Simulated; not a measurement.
## Starting-point dependence of the GW gap of Zr3N4 (I-43d)

How much of the starting functional survives in the G0W0 gap of Zr3N4 (I-43d)?

Program: an electronic-structure code. Level of theory: G0W0 on several functionals, plane waves, PAW. Results are calculated unless marked as measured.

Report form: the programs' logs are mostly left out.

In doubt: masses and optical values from hybrid runs of this build are listed as unsure (step 4), which bears on the screening that GW takes from such a start.

## Step 1: The structure

Symmetry: I-43d, No. 220, cubic system. The conventional cell has a = 6.740 Å, b = 6.740 Å, c = 6.740 Å, α = 90.00°, β = 90.00°, γ = 90.00°. Nearest to Zr lie 8 N at 2.19 to 2.49 Å. N has 6 Zr at 2.19 to 2.49 Å nearest. Farther neighbours and most contacts between anions are not listed.

As a file:

```cif
data_structure
_symmetry_space_group_name_H-M 'P 1'
_symmetry_Int_Tables_number 1
_cell_length_a 5.8370
_cell_length_b 5.8370
_cell_length_c 5.8370
_cell_angle_alpha 109.471
_cell_angle_beta 109.471
_cell_angle_gamma 109.471
_cell_volume 153.09
loop_
_atom_site_label
_atom_site_type_symbol
_atom_site_fract_x
_atom_site_fract_y
_atom_site_fract_z
_atom_site_occupancy
Zr1 Zr 0.25000 0.62500 0.37500 1
Zr2 Zr 0.37500 0.25000 0.62500 1
Zr3 Zr 0.75000 0.87500 0.12500 1
Zr4 Zr 0.12500 0.75000 0.87500 1
Zr5 Zr 0.62500 0.37500 0.25000 1
Zr6 Zr 0.87500 0.12500 0.75000 1
N7 N 0.12600 0.12600 0.12600 1
N8 N 0.87400 0.50000 0.00000 1
N9 N 0.50000 0.00000 0.37400 1
N10 N 0.00000 0.87400 0.50000 1
N11 N 0.37400 0.50000 0.00000 1
N12 N 0.62600 0.62600 0.62600 1
N13 N 0.00000 0.37400 0.50000 1
N14 N 0.50000 0.00000 0.87400 1
```

The cell and positions come from the Crystallography Open Database and are kept as given unless a step says otherwise.

## Step 2: G0W0 on LDA

Now the one-shot GW correction: screening in the RPA, then the self-energy of the levels asked for. This step takes PAW set soft_1 files.

This step: G0W0 on LDA, plane waves, PAW; PAW set soft_1.

input.yaml

```yaml
crystal:
  lattice:
    - [-3.37, 3.37, 3.37]
    - [3.37, -3.37, 3.37]
    - [3.37, 3.37, -3.37]
  atoms:
    - { symbol: Zr, position: [0.25, 0.625, 0.375] }
    - { symbol: Zr, position: [0.375, 0.25, 0.625] }
    - { symbol: Zr, position: [0.75, 0.875, 0.125] }
    - { symbol: Zr, position: [0.125, 0.75, 0.875] }
    - { symbol: Zr, position: [0.625, 0.375, 0.25] }
    - { symbol: Zr, position: [0.875, 0.125, 0.75] }
    - { symbol: "N", position: [0.126, 0.126, 0.126] }
    - { symbol: "N", position: [0.874, 0.5, 0.0] }
    - { symbol: "N", position: [0.5, 0.0, 0.374] }
    - { symbol: "N", position: [0.0, 0.874, 0.5] }
    - { symbol: "N", position: [0.374, 0.5, 0.0] }
    - { symbol: "N", position: [0.626, 0.626, 0.626] }
    - { symbol: "N", position: [0.0, 0.374, 0.5] }
    - { symbol: "N", position: [0.5, 0.0, 0.874] }
kpoints:
  mp_grid: { grid: [4, 4, 4] }
hamiltonian:
  xc: lda
  pseudopotentials: { kind: paw, paw: { folder: soft_1 }, xc_functional: pbe }
scf:
  occupations: { method: fixed }
gw:
  n_empty_bands: 390
  ecut_chi: 108
  qp_bands: [v4, c4]
  qp_kpoints: band_edges
  screening: { model: contour_deformation }
```

Launch:

```console
$ dft run input.yaml --threads 2 --pin off --max-ram 73728MiB --backend cuda --events-out ev --progress --plain --runs-dir out --devices 1 --max-vram 13GiB
```

Run time: 23 s. Hardware: 1 × NVIDIA H100 80GB HBM3 (shared by 6 runs) with 2 threads of AMD EPYC 7R13 (Zen 3), shared host; peak memory 1.6 GiB; 28 s of CPU time.

Numbers from this step:

```
bands summed                                 : 446
RPA ε∞ on this mesh (eigenvalues)            : 12.17, 12.17, 12.17
plane waves in the screening matrix          : 381
q-points in the mesh                         : 64
G0W0 gap on the mesh                         : 1.183 eV
k of the valence top                         : 0, 0, 0
k of the conduction bottom                   : 0, 0, 0
starting gap on the mesh                     : 0.6213 eV
Z at the valence top                         : 0.7583
Z at the conduction bottom                   : 0.7976
least direct G0W0 gap on the computed points : 1.183 eV
```

The gap on the mesh goes from 0.62 eV to 1.18 eV, a correction of +0.56 eV. Between the two edge states, bare exchange in place of the xc potential would open the gap by 7.59 eV, and correlation takes back 7.03 eV.

## Step 3: G0W0 on PBE

One-shot GW remembers its start. Another functional's orbitals and levels show by how much.

This step: G0W0 on PBE, plane waves, PAW; PAW set soft_1.

input.yaml: that of step 2 with these lines changed.

```diff
@@ -23,4 +23,4 @@
 hamiltonian:
-  xc: lda
-  pseudopotentials: { kind: paw, paw: { folder: soft_1 }, xc_functional: pbe }
+  xc: pbe
+  pseudopotentials: { kind: paw, paw: { folder: soft_1 } }
 scf:
```

Run time: 20 s. Hardware: 1 × NVIDIA H100 80GB HBM3 (shared by 6 runs) with 2 threads; peak memory 1.6 GiB; 24 s of CPU time.

This step gave:

* bands summed: 446
* RPA ε∞ on this mesh (eigenvalues): 11.90, 11.90, 11.90
* plane waves in the screening matrix: 381
* q-points in the mesh: 64
* G0W0 gap on the mesh: 1.120 eV
* k of the valence top: 0, 0, 0
* k of the conduction bottom: 0, 0, 0
* starting gap on the mesh: 0.6894 eV
* Z at the valence top: 0.7591
* Z at the conduction bottom: 0.7977
* least direct G0W0 gap on the computed points: 1.120 eV

Against the run with 4×4×4 mesh, 390 empty bands, screening to 108 eV, PAW set soft_1 files on LDA, the gap moves by −0.06 eV, while the start moved by +0.07 eV.

## Step 4: G0W0 on HSE06

This step: G0W0 on HSE06, plane waves, PAW; PAW set soft_1.

input.yaml: that of step 3 with these lines changed.

```diff
@@ -23,3 +23,3 @@
 hamiltonian:
-  xc: pbe
+  xc: hse06
   pseudopotentials: { kind: paw, paw: { folder: soft_1 } }
```

The job ended after 69 s (1 × NVIDIA H100 80GB HBM3 (shared by 6 runs) with 2 threads; peak memory 2.4 GiB).

Numbers from this step:

| Quantity | Value |
| --- | --- |
| bands summed | 446 |
| RPA ε∞ on this mesh (eigenvalues) | 8.696, 8.696, 8.696 |
| plane waves in the screening matrix | 381 |
| G0W0 gap on the mesh | 1.363 eV |
| k of the valence top | 0, 0, 0 |
| k of the conduction bottom | 0, 0, 0 |
| starting gap on the mesh | 1.571 eV |
| least direct G0W0 gap on the computed points | 1.363 eV |

Against the run with 4×4×4 mesh, 390 empty bands, screening to 108 eV, PAW set soft_1 files on PBE, the gap moves by +0.24 eV, while the start moved by +0.88 eV.

## Step 5: Side by side

All on the 4×4×4 mesh with 390 empty bands and screening to 108 eV. Times are wall times on 1 × NVIDIA H100 80GB HBM3 (shared by 6 runs) with 2 threads of AMD EPYC 7R13 (Zen 3), shared host, good to a factor of about two.

| start | starting gap (eV) | shift (eV) | G0W0 gap (eV) | RPA ε∞ (harmonic mean) | Z (valence, conduction) | time |
| --- | --- | --- | --- | --- | --- | --- |
| LDA | 0.62 | +0.56 | 1.18 | 12.17 | 0.76, 0.80 | 23 s |
| PBE | 0.69 | +0.43 | 1.12 | 11.90 | 0.76, 0.80 | 20 s |
| HSE06 | 1.57 | −0.21 | 1.36 | 8.70 | 0.79, 0.82 | 69 s |

The parts of the quasiparticle energy at the two band edges (eV; QP = start + Σx + Σc − Vxc):

| run | edge | start | Σx | Σc | Vxc | Z | QP |
| --- | --- | --- | --- | --- | --- | --- | --- |
| LDA | valence top | 15.89 | -21.10 | 2.61 | -18.73 | 0.76 | 16.13 |
| LDA | conduction bottom | 16.51 | -11.12 | -4.42 | -16.34 | 0.80 | 17.31 |
| PBE | valence top | 16.20 | -21.14 | 2.69 | -18.54 | 0.76 | 16.29 |
| PBE | conduction bottom | 16.89 | -11.13 | -4.37 | -16.03 | 0.80 | 17.41 |
| HSE06 | valence top | 15.66 | -21.26 | 2.66 | -19.10 | 0.79 | 16.16 |
| HSE06 | conduction bottom | 17.23 | -10.73 | -4.30 | -15.32 | 0.82 | 17.52 |

For a hybrid start, Vxc holds its share of exact exchange.

## Step 6: Outcome

| Item | Value |
| --- | --- |
| G0W0@LDA | 1.18 eV (start 0.62 eV) |
| G0W0@PBE | 1.12 eV (start 0.69 eV) |
| G0W0@HSE06 | 1.36 eV (start 1.57 eV) |
| known limits | not at the basis limit; no spin-orbit coupling; coarse k mesh |

In words: The starting gaps span 0.95 eV and the G0W0 gaps 0.24 eV. Between LDA and HSE06, 0.18 eV of the 0.95 eV survives, 19 %. The order is not kept throughout: PBE starts 0.07 eV above LDA and ends 0.06 eV below it, so orbitals matter beside the gap. HSE06 screens less than LDA (ε∞ 8.70 against 12.17). Of the 0.18 eV by which its G0W0 gap is higher, the correlation part gives +0.07 eV, and exchange with the one-particle terms, which follow the orbitals, +0.11 eV. On HSE06 the correction is negative: that start lies above its own G0W0 value. The smallest correction, −0.21 eV, is on HSE06, the start nearest to reproducing itself. Bands and cutoff are finite, so the gap is not at the basis limit. The miss can reach some tenths of an eV and take either sign; the mesh is an error of its own. The 4×4×4 mesh is coarse for this cell (its supercell is 23 Å along the shortest edge). The RPA ε∞ on it, from the LDA start, is 12.17; such meshes misread the long-range screening, most where the gap is narrow. The many-body steps are scalar-relativistic: spin-orbit coupling is not in them.

[Paths, hosts, dates, memory and timing lines, banners, echoed tables and standing remarks are left out of the program output.]

[Logs are printed without paths, hosts, clocks, repeated set-up lines and the standing remarks that a program may print on its own settings, such as how far it seeks lower states.]

[Runs of the session that timed out or met a known fault of the program may be left out.]

[Cells called generated may have been cut or substituted from an entry of the Crystallography Open Database or the Materials Project.]

[Hosts, paths, dates, database ids (printed as entryN), source tags and the programs' standing remarks are cut or masked in the printed files.]
